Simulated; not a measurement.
# The vacancy V_O in MgO (Fm-3m) at charge +1

One charge state (+1) of a vacancy in MgO (Fm-3m), run in a cell of 54 host atoms with 1 O taken out.

Method: plane-wave PAW DFT, r2SCAN; relaxation and single points of a defect supercell at fixed charge in a uniform background.

## 1. The structure

The cell holds 53 atoms: 27 Mg and 26 O. Its edges and angles: a = 9.193 Å, b = 9.193 Å, c = 9.193 Å, α = 60.0°, β = 60.0°, γ = 60.0°. It derives from MgO (space group Fm-3m). Nearest the centre at fractional (0.500, 0.500, 0.500): Mg46 at 2.17 Å, Mg50 at 2.17 Å, Mg34 at 2.17 Å, Mg28 at 2.17 Å, Mg44 at 2.17 Å, Mg32 at 2.17 Å, O12 at 3.06 Å, O24 at 3.06 Å. The cell carries charge +1.

Known beforehand: the electronic dielectric constant, 3.24, and the static one, 10.37, from a response run on this crystal (DFPT, PBEsol) at that run's own cell.

The relaxed host is scaled by +3.0 % along all axes; the dielectric constants are those of the unstrained host.

The cell's shortest repeat is 9.2 Å.

The run is spin-polarised, with the moment locked to 1 μB.

## 2. Geometry, r2SCAN

Each atom starts 0.05 Å or so off its site in a random direction: a symmetric start keeps its symmetry, and would miss off-centre moves and Jahn–Teller distortions. Forces are taken at one point at (¼, ¼, ¼). The cell holds 1 electron fewer than the neutral one, with a uniform background that keeps it neutral on the whole. The electron count is odd, so at least one spin is unpaired; this run locks the moment at 1 μB.

qp1_M1.relax/input.yaml reads:

```yaml
crystal:
  lattice:
    - [0.0, 6.5005802, 6.5005802]
    - [6.5005802, 0.0, 6.5005802]
    - [6.5005802, 6.5005802, 0.0]
  atoms:
    - { symbol: Mg, position: [0.0, 0.0, 0.0] }
    - { symbol: O, position: [0.16666667, 0.16666667, 0.16666667] }
    - { symbol: Mg, position: [0.0, 0.0, 0.33333333] }
    - { symbol: O, position: [0.16666667, 0.16666667, 0.5] }
    - { symbol: Mg, position: [0.0, 0.0, 0.66666667] }
    - { symbol: O, position: [0.16666667, 0.16666667, 0.83333333] }
    - { symbol: Mg, position: [0.0, 0.33333333, 0.0] }
    - { symbol: O, position: [0.16666667, 0.5, 0.16666667] }
    - { symbol: Mg, position: [0.0, 0.33333333, 0.33333333] }
    - { symbol: O, position: [0.16666667, 0.5, 0.5] }
    - { symbol: Mg, position: [0.0, 0.33333333, 0.66666667] }
    - { symbol: O, position: [0.16666667, 0.5, 0.83333333] }
    - { symbol: Mg, position: [0.0, 0.66666667, 0.0] }
    - { symbol: O, position: [0.16666667, 0.83333333, 0.16666667] }
    - { symbol: Mg, position: [0.0, 0.66666667, 0.33333333] }
    - { symbol: O, position: [0.16666667, 0.83333333, 0.5] }
    - { symbol: Mg, position: [0.0, 0.66666667, 0.66666667] }
    - { symbol: O, position: [0.16666667, 0.83333333, 0.83333333] }
    - { symbol: Mg, position: [0.33333333, 0.0, 0.0] }
    - { symbol: O, position: [0.5, 0.16666667, 0.16666667] }
    - { symbol: Mg, position: [0.33333333, 0.0, 0.33333333] }
    - { symbol: O, position: [0.5, 0.16666667, 0.5] }
    - { symbol: Mg, position: [0.33333333, 0.0, 0.66666667] }
    - { symbol: O, position: [0.5, 0.16666667, 0.83333333] }
    - { symbol: Mg, position: [0.33333333, 0.33333333, 0.0] }
    - { symbol: O, position: [0.5, 0.5, 0.16666667] }
    - { symbol: Mg, position: [0.33333333, 0.33333333, 0.33333333] }
    - { symbol: Mg, position: [0.33333333, 0.33333333, 0.66666667] }
    - { symbol: O, position: [0.5, 0.5, 0.83333333] }
    - { symbol: Mg, position: [0.33333333, 0.66666667, 0.0] }
    - { symbol: O, position: [0.5, 0.83333333, 0.16666667] }
    - { symbol: Mg, position: [0.33333333, 0.66666667, 0.33333333] }
    - { symbol: O, position: [0.5, 0.83333333, 0.5] }
    - { symbol: Mg, position: [0.33333333, 0.66666667, 0.66666667] }
    - { symbol: O, position: [0.5, 0.83333333, 0.83333333] }
    - { symbol: Mg, position: [0.66666667, 0.0, 0.0] }
    - { symbol: O, position: [0.83333333, 0.16666667, 0.16666667] }
    - { symbol: Mg, position: [0.66666667, 0.0, 0.33333333] }
    - { symbol: O, position: [0.83333333, 0.16666667, 0.5] }
    - { symbol: Mg, position: [0.66666667, 0.0, 0.66666667] }
    - { symbol: O, position: [0.83333333, 0.16666667, 0.83333333] }
    - { symbol: Mg, position: [0.66666667, 0.33333333, 0.0] }
    - { symbol: O, position: [0.83333333, 0.5, 0.16666667] }
    - { symbol: Mg, position: [0.66666667, 0.33333333, 0.33333333] }
    - { symbol: O, position: [0.83333333, 0.5, 0.5] }
    - { symbol: Mg, position: [0.66666667, 0.33333333, 0.66666667] }
    - { symbol: O, position: [0.83333333, 0.5, 0.83333333] }
    - { symbol: Mg, position: [0.66666667, 0.66666667, 0.0] }
    - { symbol: O, position: [0.83333333, 0.83333333, 0.16666667] }
    - { symbol: Mg, position: [0.66666667, 0.66666667, 0.33333333] }
    - { symbol: O, position: [0.83333333, 0.83333333, 0.5] }
    - { symbol: Mg, position: [0.66666667, 0.66666667, 0.66666667] }
    - { symbol: O, position: [0.83333333, 0.83333333, 0.83333333] }
  host:
    repeats: [3, 3, 3]
    atoms:
      - { symbol: Mg, position: [0.0, 0.0, 0.0] }
      - { symbol: O, position: [0.5, 0.5, 0.5] }
total_charge: 1
basis:
  ecutwfc: 500
  xc_grid: 2
hamiltonian:
  xc: r2scan
  pseudopotentials: { kind: paw, paw: { folder: soft_1 } }
kpoints:
  mp_grid: { grid: [1, 1, 1], shift: [0.25, 0.25, 0.25] }
magnetization:
  spin_polarized: true
  initial_magnetization: 1
  spin_locking: { lock_magnetization: hard }
scf:
  occupations: { method: fixed }
  max_iter: 60
output:
  forces: true
  charged_corrections:
    epsilon: 3.24
    static_epsilon: 10.37
    defect_position: [0.5, 0.5, 0.5]
relax:
  f_tol: 0.02
  max_steps: 80
  random_displacement: { amplitude: 0.05, seed: 7621 }
checkpoint:
  write: "../qp1_M1.relax.run"
  compress: false
  write_wavefunctions: true
  write_every: 100000
```

Run with:

```bash
$ dft run input.yaml --threads 4 --pin off --max-ram 7536MiB --backend cpu --events-out ev --progress --plain --runs-dir out
```

Numbers of over 12 decimals in the logs are rounded to 6 here.

The log of the run:

```text
[... repeated set-up lines and file paths are left out, and long positions are rounded to six places ...]
Warning: This run holds its total moment fixed (magnetization.spin_locking.lock_magnetization: hard) and mixes its density by anderson or broyden (scf.mixing.algorithm, typed or taken by auto). [...]
Engine: dft, aarch64-unknown-linux-gnu
Pseudopotentials: kind: paw
Pseudopotential: Mg, paw, valence charge 10, recommended cutoff 500 eV (meta_gga), soft_1/Mg.paw
Pseudopotential: O, paw, valence charge 6, recommended cutoff 500 eV (meta_gga), soft_1/O.paw
Functional definition: r2SCAN
  parameter k0 = 0.174
  parameter k1 = 0.065
  parameter a1 = 4.9479
  exchange = r2scan_x(k0 = k0, k1 = k1, a1 = a1)
  correlation = r2scan_c
Crystal: 53 atoms, lattice volume = 549.397 Å³
Basis set: ecut = 500 eV, 13851 PW (Γ), exchange–correlation on 144×144×144 points (8 copies of the dense FFT grid, shifted against one another)
Bands: 266, of which v1, the nominal top of the filled ones, is band 213 counted from 1 (212 counted from 0)
Symmetry: 1 space group operations
k-points: 1
Non-local potential: Mg, projectors of the file, l = 0: 3, l = 1: 2, l = 2: 1
Non-local potential: O, projectors of the file, l = 0: 2, l = 1: 2, l = 2: 1
PAW form: soft (Blöchl's): semilocal exchange-correlation on the pseudo side does not see the compensation charge
PAW frozen core: Mg, regenerated for the run's functional (the file was generated under x = pbe(κ = 0.804, μ = 0.219515), c = pbe(β = 0.066725))
PAW frozen core: O, regenerated for the run's functional (the file was generated under x = pbe(κ = 0.804, μ = 0.219515), c = pbe(β = 0.066725))
PAW one-centre angular grid: Mg, 302 points (default); XC on 224 Gauss nodes
PAW one-centre angular grid: O, 302 points (default); XC on 160 Gauss nodes
Initial density: superposition of atomic densities (chi_scale 0.1, normalization cell, long waves kept (reshape's long-wave potential 0.35 eV rms))
Starting moments: Σ|m| = 1 μB on 53 of 53 sites
Initial wavefunctions: pseudopotential atomic-orbital guess
Functional: x = r2scan, c = r2scan; τ floored in thin density (d = 2e-4 eV/Å³)
SCF iter   1: F=—  HF=-66876.668245 eV  |F-HF|=—  |Δ(HF+E_count)|=         —  Δρ=4.27e-2 (↑3.89e-2 ↓4.27e-2)  dr2=1.87e1  dr2_τ=3.04e-1  dr2_m=7.09e-2  M=1.000 μB ∫|m|=1.055 μB  β_m=1.20  ethr=3.10e-3  ⟨swp⟩=5.0  Hψ=1516  notcnv=0  defer=100
preconditioner: auto → Resta (q_TF=auto, 2.614 Å⁻¹)  ε∞=3.1  [insulator: Δε(μ)=1.150 eV  Ē_g=15.772 eV  n_scr=168 (ndim 8)  ℏωp=22.9 eV  f_vac=0.000  ε∞_Penn≈3.1]
spin=Collinear: Resta preconditioning applied to the charge; magnetization (m = ρ↑ − ρ↓) channel mixes plain (no charge-response kernel on spin).
SCF iter   2: F=—  HF=-66882.153261 eV  |F-HF|=—  |Δ(HF+E_count)|=    5.49e0  Δρ=2.84e-2 (↑2.84e-2 ↓2.77e-2)  dr2=9.80e0  dr2_τ=8.87e-2  dr2_m=2.16e-3  M=1.000 μB ∫|m|=1.141 μB  β_m=1.20  ethr=3.10e-3  ⟨swp⟩=3.0  Hψ=1001  notcnv=0  defer=99  κ⁻¹=1.0e0(r=1)
SCF iter   3: F=—  HF=-66885.945972 eV  |F-HF|=—  |Δ(HF+E_count)|=    3.79e0  Δρ=8.86e-3 (↑8.08e-3 ↓8.86e-3)  dr2=1.14e0  dr2_τ=3.01e-2  dr2_m=8.56e-3  M=1.000 μB ∫|m|=1.115 μB  β_m=1.20  ethr=2.31e-3  ⟨swp⟩=2.0  Hψ=881  notcnv=0  defer=98  κ⁻¹=8.8e-2(r=2)
SCF iter   4: F=—  HF=-66887.033102 eV  |F-HF|=—  |Δ(HF+E_count)|=    1.09e0  Δρ=4.30e-3 (↑3.82e-3 ↓4.30e-3)  dr2=1.60e-1  dr2_τ=2.81e-3  dr2_m=2.06e-3  M=1.000 μB ∫|m|=1.106 μB  β_m=1.20  ethr=2.67e-4  ⟨swp⟩=3.0  Hψ=817  notcnv=0  defer=103  κ⁻¹=1.2e-2(r=3)
SCF iter   5: F=—  HF=-66887.100188 eV  |F-HF|=—  |Δ(HF+E_count)|=   6.71e-2  Δρ=2.19e-3 (↑2.19e-3 ↓1.91e-3)  dr2=4.01e-2  dr2_τ=6.82e-4  dr2_m=6.35e-4  M=1.000 μB ∫|m|=1.101 μB  β_m=1.20  ethr=3.77e-5  ⟨swp⟩=3.0  Hψ=865  notcnv=0  defer=103  κ⁻¹=3.7e-3(r=4)
SCF iter   6: F=—  HF=-66887.127896 eV  |F-HF|=—  |Δ(HF+E_count)|=   2.77e-2  Δρ=5.64e-4 (↑5.38e-4 ↓5.64e-4)  dr2=3.31e-3  dr2_τ=8.34e-5  dr2_m=5.91e-5  M=1.000 μB ∫|m|=1.099 μB  β_m=1.20  ethr=9.45e-6  ⟨swp⟩=3.0  Hψ=867  notcnv=0  defer=103  κ⁻¹=4.5e-4(r=5)
SCF iter   7: F=—  HF=-66887.132194 eV  |F-HF|=—  |Δ(HF+E_count)|=   4.30e-3  Δρ=2.77e-4 (↑2.76e-4 ↓2.77e-4)  dr2=6.07e-4  dr2_τ=2.63e-5  dr2_m=5.93e-6  M=1.000 μB ∫|m|=1.101 μB  β_m=1.20  ethr=7.80e-7  ⟨swp⟩=2.5  Hψ=719  notcnv=0  defer=103  κ⁻¹=8.8e-5(r=6)
SCF iter   8: F=—  HF=-66887.133959 eV  |F-HF|=—  |Δ(HF+E_count)|=   1.76e-3  Δρ=1.71e-4 (↑1.69e-4 ↓1.71e-4)  dr2=2.09e-4  dr2_τ=1.01e-5  dr2_m=3.84e-7  M=1.000 μB ∫|m|=1.101 μB  β_m=1.20  ethr=1.43e-7  ⟨swp⟩=2.0  Hψ=863  notcnv=0  defer=103  κ⁻¹=7.4e-6(r=7)
SCF iter   9: F=—  HF=-66887.134707 eV  |F-HF|=—  |Δ(HF+E_count)|=   7.49e-4  Δρ=3.74e-5 (↑3.74e-5 ↓3.54e-5)  dr2=1.09e-5  dr2_τ=4.22e-7  dr2_m=6.36e-7  M=1.000 μB ∫|m|=1.100 μB  β_m=1.20  ethr=4.91e-8  ⟨swp⟩=2.0  Hψ=863  notcnv=0  defer=103  κ⁻¹=1.4e-6(r=8)
SCF iter  10: F=—  HF=-66887.134730 eV  |F-HF|=—  |Δ(HF+E_count)|=   2.24e-5  Δρ=1.96e-5 (↑1.93e-5 ↓1.96e-5)  dr2=2.39e-6  dr2_τ=1.03e-7  dr2_m=5.45e-8  M=1.000 μB ∫|m|=1.101 μB  β_m=1.20  ethr=2.35e-9  ⟨swp⟩=3.5  Hψ=1392  notcnv=0  κ⁻¹=3.4e-7(r=8)
SCF iter  11: F=—  HF=-66887.134738 eV  |F-HF|=—  |Δ(HF+E_count)|=   8.12e-6  Δρ=1.23e-5 (↑1.23e-5 ↓1.22e-5)  dr2=9.47e-7  dr2_τ=4.47e-8  dr2_m=4.82e-9  M=1.000 μB ∫|m|=1.101 μB  β_m=1.20  ethr=5.62e-10  ⟨swp⟩=3.0  Hψ=1046  notcnv=0  κ⁻¹=4.2e-7(r=8)
SCF iter  12: F=-66887.134744 eV  HF=-66887.134744 eV  |F-HF|=1.94e-7  |Δ(HF+E_count)|=   5.74e-6  Δρ=3.44e-6 (↑3.44e-6 ↓3.34e-6)  dr2=1.38e-7  dr2_τ=4.05e-9  dr2_m=7.31e-10  M=1.000 μB ∫|m|=1.101 μB  ethr=2.23e-10  ⟨swp⟩=3.0  Hψ=1313  notcnv=0
SCF 1 converged in 12 iterations: F = -66887.134744 eV  dr2 = 1.38e-7
  greatest PAW one-centre occupation: 1.000 electrons in one spin orbital (limit 2), on the Mg atom at site 0 (counted from 0), in its partial waves of l = 0
relax step   1: F+E_penalty+E_count = -66887.13474388 eV  Δ(F+E_penalty+E_count) = +0.000e0 eV  max|allowed force component| = 2.353e0 eV/Å  Δτ_max = 0.0000 Å  (12 SCF iters, dr2 threshold 1.00e-5 eV, accepted)
[... the SCF cycles and remarks between the steps are left out from here to the last step ...]
relax step   2: F+E_penalty+E_count = -66888.36422114 eV  Δ(F+E_penalty+E_count) = -1.229e0 eV  max|allowed force component| = 8.003e-1 eV/Å  Δτ_max = 0.1878 Å  (8 SCF iters, dr2 threshold 1.00e-4 eV, accepted)
relax step   3: F+E_penalty+E_count = -66888.67887999 eV  Δ(F+E_penalty+E_count) = -3.147e-1 eV  max|allowed force component| = 2.131e-2 eV/Å  Δτ_max = 0.0640 Å  (7 SCF iters, dr2 threshold 4.00e-5 eV, accepted)
relax step   4: F+E_penalty+E_count = -66888.67888127 eV  Δ(F+E_penalty+E_count) = -1.278e-6 eV  max|allowed force component| = 2.114e-2 eV/Å  Δτ_max = 0.0000 Å  (5 SCF iters, accepted)
SCF iter   1: F=—  HF=-66888.679717 eV  |F-HF|=—  |Δ(HF+E_count)|=         —  Δρ=1.54e-4 (↑1.40e-4 ↓1.54e-4)  dr2=4.16e-4  dr2_τ=5.80e-4  dr2_m=9.06e-7  M=1.000 μB ∫|m|=1.078 μB  β_m=1.20  ethr=6.78e-7  ⟨swp⟩=5.0  Hψ=944  notcnv=0  defer=103
SCF iter   2: F=—  HF=-66888.679668 eV  |F-HF|=—  |Δ(HF+E_count)|=   4.88e-5  Δρ=1.07e-4 (↑1.07e-4 ↓1.05e-4)  dr2=2.16e-4  dr2_τ=2.82e-6  dr2_m=3.06e-8  M=1.000 μB ∫|m|=1.078 μB  β_m=1.20  ethr=9.80e-8  ⟨swp⟩=2.0  Hψ=773  notcnv=0  defer=103  κ⁻¹=1.0e0(r=1)
SCF iter   3: F=—  HF=-66888.679672 eV  |F-HF|=—  |Δ(HF+E_count)|=   3.21e-6  Δρ=4.63e-5 (↑4.41e-5 ↓4.63e-5)  dr2=3.73e-5  dr2_τ=5.85e-7  dr2_m=7.02e-8  M=1.000 μB ∫|m|=1.078 μB  β_m=1.20  ethr=5.08e-8  ⟨swp⟩=2.0  Hψ=570  notcnv=0  defer=98  κ⁻¹=1.2e-1(r=2)
SCF iter   4: F=—  HF=-66888.679323 eV  |F-HF|=—  |Δ(HF+E_count)|=   3.48e-4  Δρ=1.19e-5 (↑1.08e-5 ↓1.19e-5)  dr2=1.73e-6  dr2_τ=2.08e-8  dr2_m=1.24e-8  M=1.000 μB ∫|m|=1.078 μB  β_m=1.20  ethr=8.79e-9  ⟨swp⟩=2.0  Hψ=858  notcnv=0  defer=98  κ⁻¹=1.2e-3(r=3)
SCF iter   5: F=—  HF=-66888.679324 eV  |F-HF|=—  |Δ(HF+E_count)|=   9.41e-7  Δρ=7.32e-6 (↑7.32e-6 ↓5.97e-6)  dr2=5.89e-7  dr2_τ=6.47e-9  dr2_m=1.16e-8  M=1.000 μB ∫|m|=1.078 μB  β_m=1.20  ethr=4.08e-10  ⟨swp⟩=2.0  Hψ=717  notcnv=0  defer=98  κ⁻¹=4.5e-4(r=4)
SCF iter   6: F=—  HF=-66888.679325 eV  |F-HF|=—  |Δ(HF+E_count)|=   2.16e-7  Δρ=2.91e-6 (↑2.34e-6 ↓2.91e-6)  dr2=9.20e-8  dr2_τ=1.49e-9  dr2_m=1.44e-9  M=1.000 μB ∫|m|=1.078 μB  β_m=1.20  ethr=2.35e-11  ⟨swp⟩=2.0  Hψ=1535  notcnv=0  κ⁻¹=1.0e-4(r=5)
SCF iter   7: F=-66888.679325 eV  HF=-66888.679325 eV  |F-HF|=9.34e-9  |Δ(HF+E_count)|=   3.03e-8  Δρ=8.83e-7 (↑8.83e-7 ↓8.58e-7)  dr2=9.09e-9  dr2_τ=3.41e-10  dr2_m=1.72e-10  M=1.000 μB ∫|m|=1.078 μB  ethr=2.17e-11  ⟨swp⟩=3.5  Hψ=1256  notcnv=0
SCF 5 converged in 7 iterations: F = -66888.679325 eV  dr2 = 9.09e-9
relax step   5: F+E_penalty+E_count = -66888.67932469 eV  Δ(F+E_penalty+E_count) = -4.434e-4 eV  max|allowed force component| = 9.523e-4 eV/Å  Δτ_max = 0.0027 Å  (7 SCF iters, accepted)
NSCF: frozen V_eff on 1 k-points
the band table was solved once a step of the walk had ended and its energy, with any forces and stress, was formed, with the checks that follow a solve (2207 applications of the Hamiltonian). They found nothing against the state; [...]
iter 1 solved again at ethr=2.15e-12 eV; its pass at ethr=3.10e-3 eV (dr2=9.16e-9 eV) is discarded
SCF iter   1: F=—  HF=-66888.679325 eV  |F-HF|=—  |Δ(HF+E_count)|=         —  Δρ=8.83e-7 (↑8.83e-7 ↓8.58e-7)  dr2=9.08e-9  dr2_τ=3.41e-10  dr2_m=1.71e-10  M=1.000 μB ∫|m|=1.078 μB  β_m=1.20  ethr=2.15e-12  ⟨swp⟩=2.0  Hψ=1555  notcnv=0
SCF iter   2: F=-66888.679325 eV  HF=-66888.679325 eV  |F-HF|=5.59e-9  |Δ(HF+E_count)|=   4.71e-9  Δρ=6.30e-7 (↑6.20e-7 ↓6.30e-7)  dr2=5.19e-9  dr2_τ=1.37e-10  dr2_m=5.11e-12  M=1.000 μB ∫|m|=1.078 μB  ethr=2.14e-12  ⟨swp⟩=2.0  Hψ=965  notcnv=0
SCF 6 converged in 2 iterations: F = -66888.679325 eV  dr2 = 5.19e-9
NSCF: frozen V_eff on 1 k-points
the band table was solved once a step of the walk had ended and its energy, with any forces and stress, was formed, with the checks that follow a solve (1545 applications of the Hamiltonian). They found nothing against the state; [...]
SCF converged after 2 iterations
Stability not checked: this state was not tested for a lower state beside it, because the mixer in use, unlike msr1, does not test its closes by its own steps (another_mixer; see scf.mixing.algorithm and scf.lower_state_search)
Magnetization: 1.0000 μB (213.0000 up, 212.0000 down)
Absolute magnetization: 1.0723 μB (∫|ρ↑−ρ↓|, with the PAW one-centre terms)
Spin contamination: 0.0022 ħ² per cell (⟨S²⟩ above its minimum at these occupations)
Per-site moments (μB) at R_I (Å): [(6.370436566731556e-5, 0.888579), (0.00055371, 0.892194), (0.00109517, 0.892194), [... 50 left out ...]
Free energy (F): -66888.679325 eV
Harris-Foulkes:  -66888.679325 eV  (|F-HF|=5.59e-9)
Internal energy: -66888.679325 eV  (E = F + TS)
E sigma→0 (E₀):  -66888.679325 eV
Fermi energy:    8.461677 (↑ 8.461677, ↓ 6.464859) eV
--- Per-component energies (eV) ---
  E_band       = -8968.635993
  E_kinetic    = 6354.628861
  E_local      = -47804.753541  (includes V_loc(G=0)·N_el)
  E_nonlocal   = 6603.254777
  E_hartree    = 16044.658758
  E_xc         = -2561.581403
  E_vxc        = -3693.766839  (∫ρ·V_xc dr)
  E_paw        = -12508.294427  (= ΣΔE_a)
  E_vpaw       = -2756.327329  (= ΣTr[D̂ρ^β])
  E_aug_tail   = 0.003049  (compensation charges beyond the density's cutoff)
  E_vtau       = 239.007504  (kinetic-family band-sum trace: ∫τ·v_τ [+ j·A + Jᵃ·Aᵃ] dr)
  E_ewald      = -33015.057311
  E_core_change = -1.538087  (= ΣΔE_core)
  E_smearing   = -0.000000  (= −TS)
  E_closure    = 0.000000  (closes the sum)
  E_deformation_potential = 16.602374  (in the stress; not in F)
  Σ components = -66888.679325   (vs F -66888.679325, Δ=0.00e0)
--- Forces (eV/Å), atoms counted from 1 ---
  atom   1  Mg    -0.00050197     0.00085251     0.00023692
  atom   2  O     -0.00052160    -0.00016450    -0.00015940
  [... 7 atoms left out ...]
  atom  10  O     -0.00074750     0.00046359     0.00028186
  [... 15 atoms left out ...]
  atom  26  O     -0.00008007     0.00034264     0.00002260
  [... 1 atom left out ...]
  atom  28  Mg     0.00041894    -0.00012187     0.00033342
  [... 2 atoms left out ...]
  atom  31  O     -0.00017267     0.00086687    -0.00042802
  atom  32  Mg     0.00010323     0.00054805     0.00019860
  [... 1 atom left out ...]
  atom  34  Mg    -0.00026571    -0.00007450    -0.00075558
  [... 8 atoms left out ...]
  atom  43  O      0.00025365     0.00027632    -0.00055344
  atom  44  Mg    -0.00047258     0.00036300     0.00066204
  [... 1 atom left out ...]
  atom  46  Mg    -0.00051561     0.00031924     0.00038719
  [... 3 atoms left out ...]
  atom  50  Mg    -0.00084169    -0.00007237     0.00010055
  [... 3 atoms left out ...]
  max |Σ_I F_I| component: 1.58e-2 eV/Å
--- Charged-cell corrections in eV (Makov–Payne, q = +1.000 e, ε = 10.370) ---
  F (periodic)     = -66888.679325  (uncorrected; the corrections below are reported, never added to it)
  E_corr1          = +0.244843  (monopole, q²α_M/2εL)
  F Makov-Payne    = -66888.434482  (F + E_corr1; no measured alignment; for a localised charge, not one spread in a band: unchecked)
  no potential alignment in this run, which stands beside a crystal: run the host's input off dft write-host-input, and read the two finished runs by dft place-levels (neither reads a slab, a wire or a sheet, whose cell leaves a vacuum)
--- Band table (eV) ---
  k-point 0 ↑: bands = ["-68.8366", "-68.8359", "-68.8358", "-68.8358", [... 258 left out ...] "19.2073", "19.2633", "19.2634", "19.3808"]
  k-point 0 ↓: bands = ["-68.8303", "-68.8295", "-68.8295", "-68.8295", [... 258 left out ...] "19.2250", "19.2755", "19.2756", "19.3876"]
--- Relaxed structure (5 steps of the walk, 5 accepted, 0 SCFs on fresh bases) ---
  F+E_penalty+E_count = -66888.67932469 eV   max|allowed force component| = 9.523e-4 eV/Å
  atoms:
    - { symbol: Mg, position: [0.000317, -0.000190, -0.000114] }
    - { symbol: O, position: [0.166684, 0.166171, 0.166259] }
    [... 7 atoms left out ...]
    - { symbol: O, position: [0.169373, 0.499778, 0.499867] }
    [... 15 atoms left out ...]
    - { symbol: O, position: [0.500289, 0.499774, 0.168952] }
    [... 1 atom left out ...]
    - { symbol: Mg, position: [0.323855, 0.323319, 0.676286] }
    [... 2 atoms left out ...]
    - { symbol: O, position: [0.500316, 0.830818, 0.168880] }
    - { symbol: Mg, position: [0.323842, 0.676196, 0.323413] }
    [... 1 atom left out ...]
    - { symbol: Mg, position: [0.323934, 0.676290, 0.676364] }
    [... 8 atoms left out ...]
    - { symbol: O, position: [0.831327, 0.499806, 0.168886] }
    - { symbol: Mg, position: [0.676700, 0.323330, 0.323428] }
    [... 1 atom left out ...]
    - { symbol: Mg, position: [0.676783, 0.323416, 0.676373] }
    [... 3 atoms left out ...]
    - { symbol: Mg, position: [0.676788, 0.676282, 0.323511] }
    [... 3 atoms left out ...]
```

Wall time 2.6 min (4 threads of Arm Neoverse V1, shared host); peak memory 2.5 GiB.

Step by step:

| step | energy less that of the first step (eV) | largest force component (eV/Å) |
| --- | --- | --- |
| 1 | 0.0000 | 2.3526 |
| 2 | -1.2295 | 0.8003 |
| 3 | -1.5441 | 0.0213 |
| 4 | -1.5441 | 0.0211 |
| 5 | -1.5446 | 0.0010 |

The atoms that moved most (Å, from the sites as typed, ahead of the random displacement, the mean shift of all atoms taken out):

| atom | dx | dy | dz | length |
| --- | --- | --- | --- | --- |
| Mg32 | -0.001 | -0.128 | -0.001 | 0.128 |
| Mg34 | 0.128 | 0.001 | 0.001 | 0.128 |
| Mg28 | -0.001 | 0.000 | -0.128 | 0.128 |
| Mg50 | 0.001 | 0.001 | 0.127 | 0.127 |
| Mg46 | 0.001 | 0.127 | 0.000 | 0.127 |
| Mg44 | -0.127 | -0.001 | -0.001 | 0.127 |
| O22 | 0.015 | 0.000 | 0.015 | 0.022 |
| O26 | 0.015 | 0.015 | 0.000 | 0.022 |

The largest force component ends at 0.0010 eV/Å, within the tolerance of 0.02 eV/Å. The energy fell by 1.54 eV, counted from the randomly displaced start.

The atoms nearest to the centre after the run:

| atom | distance (Å) |
| --- | --- |
| Mg34 | 2.292 |
| Mg32 | 2.293 |
| Mg28 | 2.294 |
| Mg50 | 2.295 |
| Mg46 | 2.296 |
| Mg44 | 2.296 |
| O16 | 3.041 |
| O12 | 3.041 |
| O10 | 3.041 |
| O33 | 3.042 |
| O29 | 3.042 |
| O31 | 3.043 |
| O26 | 3.043 |
| O24 | 3.043 |
| O22 | 3.043 |
| O45 | 3.044 |

[end of part 1 of 2]

[Logs are printed without paths, hosts, clocks, repeated set-up lines and the standing remarks that a program may print on its own settings, such as how far it seeks lower states.]

[Hosts, paths, dates, database ids (printed as entryN), source tags and the programs' standing remarks are cut or masked in the printed files.]

[A defect's name tells the site on which it was built; relaxed atoms can leave that site.]

[For some hosts the program warned that the k-mesh of the response run may be too coarse for force constants and the static dielectric constant; such warnings are not shown here.]
